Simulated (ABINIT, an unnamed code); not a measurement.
An input for ABINIT 10.8.3 (SrAlSiH (P3m1)):

```
acell 3*1.0 Angstrom
rprim 
  4.229390707967 0.000000000008 0.000000000000
  -2.114695353990 3.662759795625 0.000000000000
  0.000000000000 0.000000000000 4.964784000000
ntypat 4
znucl 38 13 14 1
natom 4
typat 1 2 3 4
xred 
  0.000000000000 0.000000000000 0.000185000000
  0.666666666667 0.333333333333 0.460426000000
  0.333333333333 0.666666666667 0.554735000000
  0.666666666667 0.333333333333 0.107654000000
pp_dirpath "pseudos"
pseudos "Sr.upf, Al.upf, Si.upf, H.upf"
ecut 31
ngkpt 6 6 4
nshiftk 1
shiftk 0 0 0
kptopt 1
chksymbreak 0
nband 15
occopt 1
tolvrs 1e-10
nstep 60
prtwf 0
optforces 0
optstress 0
indata_prefix "in"
outdata_prefix "out"
tmpdata_prefix "tmp"
```

```sh
OMP_NUM_THREADS=1 mpirun -n 4 abinit run.abi > log
```

**Question.** Estimate wall time and host memory on 4 MPI ranks of Arm Neoverse V2, shared host.

It took 15 s; on shared hardware allow 7.7 s to 31 s. Peak host memory was 0.34 GiB.

[Paths, hosts, dates, memory and timing lines, banners, echoed tables and standing remarks are left out of the program output.]

[Logs are printed without paths, hosts, clocks, repeated set-up lines and the standing remarks that a program may print on its own settings, such as how far it seeks lower states.]

[Runs of the session that timed out or met a known fault of the program may be left out.]

[Hosts, paths, dates, database ids (printed as entryN), source tags and the programs' standing remarks are cut or masked in the printed files.]

[G0W0 gaps are taken among the corrected bands and points alone; a level outside them can change the order at an edge.]

[Where the unnamed code stands beside ABINIT at settings called matched, ABINIT's density can come from a denser mesh and the files from another edition; pairs whose starting gaps differed by over 0.03 eV were left out, so agreement reads better than it is.]
